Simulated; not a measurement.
## AlAs (F-43m): ε0 along the axis against strain, fitted and tested on a withheld row

System: AlAs (F-43m), 1 Al and 1 As in the cell. From the study “AlAs (F-43m) under biaxial strain in the (001) plane”.

Method: DFT PBE, scalar-relativistic, plane waves, PAW; PAW set soft_1. Settings shared by all rows: cutoff 420 eV. Only the zone centre was solved, so an instability at another wavevector cannot show here.

Stress is positive in compression; energies are extrapolated to zero smearing, and E0 is that at rest; the axis is the normal of the plane; the edges not held and the atoms are relaxed in each cell.

Results; the value marked ? is withheld:

```tsv
strain (%)	ε0 along the axis
-4	12.018
-3	11.864
-2	11.736
-1	11.635
0	11.562
1	?
2	11.505
3	11.523
4	11.576
```

What ε0 along the axis should the row at strain = 1 % hold? Fit a suitable law to the other rows.

**Law.** No simple law fixes how ε0 follows the strain; it is smooth while the state stays the same, so a cubic is fitted. In symbols, ε0 = c0 + c1 x + c2 x² + c3 x³, x in %.

**Fit.** Least squares on 8 rows gives c0 = 11.5617, c1 = -0.058708, c2 = 0.01469 and c3 = 2.1522e-4.

```tsv
strain (%)	computed	fit	computed − fit
-4	12.018	12.0178	0.0002
-3	11.864	11.8642	-0.0002
-2	11.736	11.7362	-0.0002
-1	11.635	11.6349	0.0001
0	11.562	11.5617	0.0003
2	11.505	11.5048	0.0002
3	11.523	11.5236	-0.0006
4	11.576	11.5757	0.0003
```

At zero strain ε0 changes by -0.508 % for each percent of strain.

**Prediction.** At strain = 1 % the law predicts 11.5179. The computed value is 11.520, 0.0021 above the prediction (under 0.1 % of it). The row lies between fitted rows, so this is an interpolation. The miss is 7 times the rms residual of the fit, 0.0003.

Measured cost of this study's runs, whether or not they are used above (PBE, AlAs, 2 atoms, cutoff 420 eV), all on 4 threads of Intel Xeon Platinum 8375C at 2.90GHz (Ice Lake), shared host:

| run | k-mesh | runs | wall time |
| --- | --- | --- | --- |
| cell relaxation | 8×8×8 | 1 | 2.3 s |
| cell relaxation | 12×12×12 | 9 | 2.2 to 12 s each |
| DFPT phonons | 12×12×12 | 9 | 27 s to 1.9 min each |

[Logs are printed without paths, hosts, clocks, repeated set-up lines and the standing remarks that a program may print on its own settings, such as how far it seeks lower states.]

[Hosts, paths, dates, database ids (printed as entryN), source tags and the programs' standing remarks are cut or masked in the printed files.]
